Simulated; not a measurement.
# V_F-Pt_Mg (−1) in a 72-atom cell of MgF2 (P4_2/mnm), part 2 of 2

Wanted: the geometry of V_F-Pt_Mg at charge −1 in MgF2 (P4_2/mnm), and the states that it brings. We take a cell of 72 host atoms with 1 site emptied and Pt put on another atom's site.

Plane-wave PAW DFT, PBEsol; relaxation and single points of a defect supercell at fixed charge in a uniform background.

So far: Set-up; Relaxation, PBEsol.

## 3. Single point on the relaxed structure

Level of this step: plane-wave PAW DFT, PBEsol; single point of a charged defect supercell on the structure relaxed with PBEsol; PAW set soft_1.

Defect states can disperse in a cell of this size, so the energy is taken again at a 2×2×2 shifted mesh, on the relaxed structure. This run also reports how far each state near the gap is spread.

The sampling is now a 2×2×2 shifted mesh.

File qm1.point/input.yaml:

```yaml
crystal:
  checkpoint: "../qm1.relax_smeared.run"
  host: checkpoint
total_charge: -1
basis:
  ecutwfc: 420
  xc_grid: 2
hamiltonian:
  xc: pbesol
  pseudopotentials: { kind: paw, paw: { folder: soft_1 }, xc_functional: pbe }
kpoints:
  mp_grid: { grid: [2, 2, 2], shift: [0.5, 0.5, 0.5] }
scf:
  occupations: { method: fermi_dirac, width: 0.01 }
  max_iter: 80
output:
  forces: true
  eigenvalues: true
  charged_corrections:
    epsilon: [2.03, 2.03, 2.06]
    static_epsilon: [5.73, 5.73, 4.84]
    defect_position: [0.325866, 0.674134, 0.5]
  eigenstates: { localisation: true }
  populations: true
  band_densities: [{ bands: [v1, v1] }, { bands: [c1, c1] }]
  write_density: true
  write_potential: true
  volumetric_format: npy
checkpoint:
  read: "../qm1.relax_smeared.run"
  write: "../qm1.point.run"
  compress: false
  write_wavefunctions: false
  write_every: 100000
```

Command:

```bash
dft run input.yaml --threads 4 --pin off --max-ram 15073MiB --backend cpu --events-out ev --progress --plain --runs-dir out
```

Numbers of over 12 decimals in the logs are rounded to 6 here.

Output:

```text
[...]
crystal.checkpoint: the structure is that of <dir>, a `relax` run, at its step 10: its result, under pbesol at a charge of -1 e; 71 atoms read, 0 with a starting moment; crystal.structure_sha256 for this input is
[...]
Crystal: 71 atoms, lattice volume = 791.292 Å³
Basis set: ecut = 420 eV, 15483 PW (Γ), exchange–correlation on 128×128×128 points (8 copies of the dense FFT grid, shifted against one another)
Bands: 360, of which v1, the nominal top of the filled ones, is band 289 counted from 1 (288 counted from 0)
Symmetry: 1 space group operations
[...]
k-points: 4 of 8 (time reversal used)
[...]
SCF iter   4: F=-94086.532929 eV  HF=-94086.532929 eV  |F-HF|=6.24e-8  |Δ(HF+E_count)|=   5.84e-8  Δρ=3.22e-6  dr2=9.48e-8  ethr=1.73e-11  ⟨swp⟩=9.0  Hψ=9535  notcnv=0
SCF 1 converged in 4 iterations: F = -94086.532929 eV  dr2 = 9.48e-8
[...]
SCF converged after 4 iterations
Free energy (F): -94086.532929 eV
[...]
Internal energy: -94086.532929 eV  (E = F + TS)
E sigma→0 (E₀):  -94086.532929 eV
Fermi energy:    7.404724 eV
[...]
--- Forces (eV/Å), atoms counted from 1 ---
  atom   1  Mg    -0.00009384     0.00351177     0.00035676
  atom   2  Mg     0.00070747    -0.00274820     0.00071814
  [... 16 atoms left out ...]
  atom  19  Mg    -0.00160147    -0.00397409    -0.00111395
  [... 5 atoms left out ...]
  atom  25  Pt     0.00379752    -0.01600445    -0.01430382
  [... 1 atom left out ...]
  atom  27  F     -0.00364622     0.00185862     0.00404114
  atom  28  F      0.00159120     0.00278369    -0.00009505
  atom  29  F      0.00123477    -0.00026152    -0.00078577
  atom  30  Mg    -0.00074906    -0.00210850     0.00820908
  [... 1 atom left out ...]
  atom  32  F     -0.00121720     0.00354371     0.00889559
  [... 1 atom left out ...]
  atom  34  F     -0.00728518    -0.00085638    -0.00444910
  [... 26 atoms left out ...]
  atom  61  Mg     0.00053839     0.00118073    -0.00368542
  [... 5 atoms left out ...]
  atom  67  Mg     0.00028970     0.00055104     0.00319407
  [... 4 atoms left out ...]
  max |Σ_I F_I| component: 1.07e-4 eV/Å
[...]
F Makov-Payne    = n/a  (the rows are of the electrons' constant alone; dft place-levels tells what screens the charge)
[...]
--- Band table (eV) ---
[...]
[... further k-points left out ...]
--- Löwdin populations: 71 sites ---
  site symbol       q [e]
     0     Mg      8.3470
     1     Mg      8.3470
  [... 16 atoms left out ...]
    18     Mg      8.3478
  [... 5 atoms left out ...]
    24     Pt     18.0045
  [... 1 atom left out ...]
    26      F      7.7828
    27      F      7.6321
    28      F      7.7835
    29     Mg      8.3478
  [... 1 atom left out ...]
    31      F      7.6318
  [... 1 atom left out ...]
    33      F      7.7827
  [... 26 atoms left out ...]
    60     Mg      8.4279
  [... 5 atoms left out ...]
    66     Mg      8.4281
  [... 4 atoms left out ...]
  spilling = 0.004462 (of n_electrons = 578.000000)
--- Band densities, each state counted as filled ---
  window                                       electrons  max residual (eV)  cut levels
  bands: [v1, v1]                               2.000000             3.5e-9           0
  bands: [c1, c1]                               2.000000             7.0e-5           0
```

Elapsed: 81 s, on 4 threads of Arm Neoverse V2, shared host; peak memory 4.9 GiB; 5.3 min of CPU time.

Reading the cycles: dr2 is the Hartree energy of the density residual (eV), the measure of convergence; HF is the Harris–Foulkes estimate of the energy, which meets the free energy F at convergence.

Under PBEsol at a 2×2×2 shifted mesh the largest force component on this structure is 0.02 eV/Å.

States next to the filling edge at the first k-point, on the run's own zero (eigenstates.tsv). The participation number counts the atoms that a state is spread over, of 71; bands count from 0.

```csv
spin,band,energy (eV),occupation,participation,largest share on,share
both,283,2.773,2.00,2.0,F29,0.69
both,284,5.273,2.00,2.0,Pt25,0.69
both,285,5.630,2.00,1.6,Pt25,0.78
both,286,5.851,2.00,1.4,Pt25,0.83
both,287,5.999,2.00,1.3,Pt25,0.87
both,288,6.538,2.00,1.6,Pt25,0.78
both,289,8.279,0.00,3.7,Pt25,0.48
both,290,10.032,0.00,66.3,Pt25,0.02
both,291,10.755,0.00,38.5,Pt25,0.08
both,292,10.924,0.00,44.3,Pt25,0.07
both,293,11.478,0.00,48.7,F39,0.04
```

Under PBEsol at the first k-point of a 2×2×2 shifted mesh, the highest filled state is spread over 2 of 71 atoms, and the lowest empty one, 1.74 eV above it, is spread over 4 of 71 atoms.

Löwdin populations of the atoms near the centre, and their excess over far atoms of the same element, which can also hold differences between inequivalent host sites (the log counts sites from 0):

```csv
atom,distance from the centre (Å),electrons,excess
Pt25,0.15,18.005,-
F28,2.09,7.632,-0.146
F32,2.09,7.632,-0.146
Mg61,2.62,8.428,0.081
Mg67,2.62,8.428,0.081
F27,2.73,7.783,0.005
F34,2.74,7.783,0.005
F29,3.06,7.784,0.006
```

Smooth density of the highest filled band in the ab plane at fractional z = 0.500, through the centre, with atoms of Mg and F and Pt within 0.45 Å of it.

Ten steps, logarithmic in the rise over the least value, from '0' (0.00 Å⁻³) to '9' (0.48 Å⁻³), each cell a mean:
```
00000000000000000000000000
00000000000000012100000000
00000000011100131000000000
00000000123210010000000000
00000121255421000000000000
00000266577531000000000000
00000168996431000000000000
00001359994211000000000000
00013578886100000000000000
00013566343000000000000000
00012344200000000000000000
00001222100000000000000000
00000011100000000000000000
00220000000000000000000000
01220000000000000000000000
01100000000000000000000000
00000000000000000000000000
00000000000000000000000000
00000000000000000000000000
00000000000000000000000000
00000000000000000000000000
00000000000000000000000000
00000000000000000000000000
00000000000000000000000000
```
Columns run along a (9.3 Å), rows up along b (9.3 Å). Atoms in or near the plane, at fractional coordinates: Mg at (0.25, 0.25), F at (0.40, 0.10), F at (0.09, 0.40), Pt at (0.31, 0.69), F at (0.09, 0.91), Mg at (0.75, 0.25), F at (0.90, 0.10), F at (0.59, 0.41), Mg at (0.75, 0.75), F at (0.90, 0.60), F at (0.60, 0.91).

Smooth density of the lowest empty band in the ab plane at fractional z = 0.500, through the centre, with atoms of Mg and F and Pt within 0.45 Å of it.

Ten steps, logarithmic in the rise over the least value, from '_' (0.00 Å⁻³) to '@' (0.46 Å⁻³), each cell a mean:
```
____________________________________________________
____..________________________....__________________
______..____________________..--..__________________
____________..____........____..____________________
__________::----..--==--::..________________________
________..--**##==++**==--::....____________________
__________--##%%%%##++====--::..____________________
__________..==%%@@@@**--==--::....__________________
________..--****%%@@**::====--::..__________________
________::==++++--++::--====--::..____________....__
________..--======----======::..____________________
__________::----==========--..______________________
__________..::::--------::..::--..__________________
____::::____....::::::::..__==++..__________________
____..::______..........____::--::..________________
________________________________....________________
____________________________________________________
____________________________________________________
____________________________________________________
____________________________________________________
____________________________________________________
____________________..______________________________
____________________________________________________
____________________________________________________
```
Columns run along a (9.3 Å), rows up along b (9.3 Å). Atoms in or near the plane, at fractional coordinates: Mg at (0.25, 0.25), F at (0.40, 0.10), F at (0.09, 0.40), Pt at (0.31, 0.69), F at (0.09, 0.91), Mg at (0.75, 0.25), F at (0.90, 0.10), F at (0.59, 0.41), Mg at (0.75, 0.75), F at (0.90, 0.60), F at (0.60, 0.91).

Electrostatic potential energy in the ab plane at fractional z = 0.500, through the centre, with atoms of Mg and F and Pt within 0.45 Å of it. With pseudopotentials it is smooth inside the atoms' cores, unlike the true potential.

Ten even steps from '0' (-60 eV) to '9' (12 eV), each cell a mean:
```
97679999999999866899999999
84237999999999523699999999
94337999999999633699999999
98679999999999966887789999
99999998889999999851268999
99999974347999999710048999
99999830004899999730058999
99999830003899999875588889
99999851016999999998885348
99999986568999999999984236
99999999999999999999996458
99999999999999999999999889
98789999999999756999999999
85347999999998423799999999
84237999999998423799999999
97558877899999867887789999
99988523689999999731268999
99997100489999998600058999
99997200589999999720168999
99998645788899999875688789
99999888853489999998984348
99999999842369999999984237
99999999964589999999996458
99999999999999999999999999
```
Columns run along a (9.3 Å; values clipped at the 3rd and 97th percentile), rows up along b (9.3 Å). Atoms in or near the plane, at fractional coordinates: Mg at (0.25, 0.25), F at (0.40, 0.10), F at (0.09, 0.40), Pt at (0.31, 0.69), F at (0.09, 0.91), Mg at (0.75, 0.25), F at (0.90, 0.10), F at (0.59, 0.41), Mg at (0.75, 0.75), F at (0.90, 0.60), F at (0.60, 0.91).

## 4. What came out

| Quantity | Value |
| --- | --- |
| charge | −1 |
| total moment | none, the run has no spin polarisation |
| energy gained in the first finished relaxation of this state as set up | 5.45 eV, from the randomly displaced start |
| largest displacement from the ideal sites | 0.84 Å |
| atoms nearest to the centre | Pt 0.15, F 2.09, F 2.09, Mg 2.62, Mg 2.62, F 2.73, F 2.74 Å |
| correction by place-levels, image charge and alignment (PBEsol) | 0.19 eV |
| highest filled state at the first k-point | spread over 2 of 71 atoms |
| lowest empty state at the first k-point | 1.74 eV above it, spread over 4 of 71 atoms |

In words: At charge −1 the cell relaxes by 5.45 eV from its start (a figure that depends in part on that start) in its first finished relaxation; after the last one (PBEsol) atoms stand up to 0.84 Å from the ideal sites; at the first k-point the highest filled state is spread over 2 of 71 atoms and the lowest empty one lies 1.74 eV above it. place-levels (PBEsol) holds charge −1 at 0 μB (lowest) and 2 μB (0.48 eV over the lowest), and puts (0/−1) at 4.62 eV above the valence top, with a gap of 6.89 eV. The energy fell by 5.451 eV from the randomly displaced start; against the sites as typed, Pt25 ends farthest off, by 0.84 Å, once the mean shift is taken out. Against a neutral run at the same places, place-levels reads the difference in charge as narrow (1.24 Å where it is widest against the cell, wide from 1.59 Å); the carrier so read can be that of either run. Fixed occupations did not converge here, and a width of 0.01 eV did. Limits: PBEsol makes the gap too small and tends to spread out bound carriers; spin–orbit coupling, which can matter with heavy atoms, is left out.

[Logs are printed without paths, hosts, clocks, repeated set-up lines and the standing remarks that a program may print on its own settings, such as how far it seeks lower states.]

[Hosts, paths, dates, database ids (printed as entryN), source tags and the programs' standing remarks are cut or masked in the printed files.]

[A defect's name tells the site on which it was built; relaxed atoms can leave that site.]

[For some hosts the program warned that the k-mesh of the response run may be too coarse for force constants and the static dielectric constant; such warnings are not shown here.]
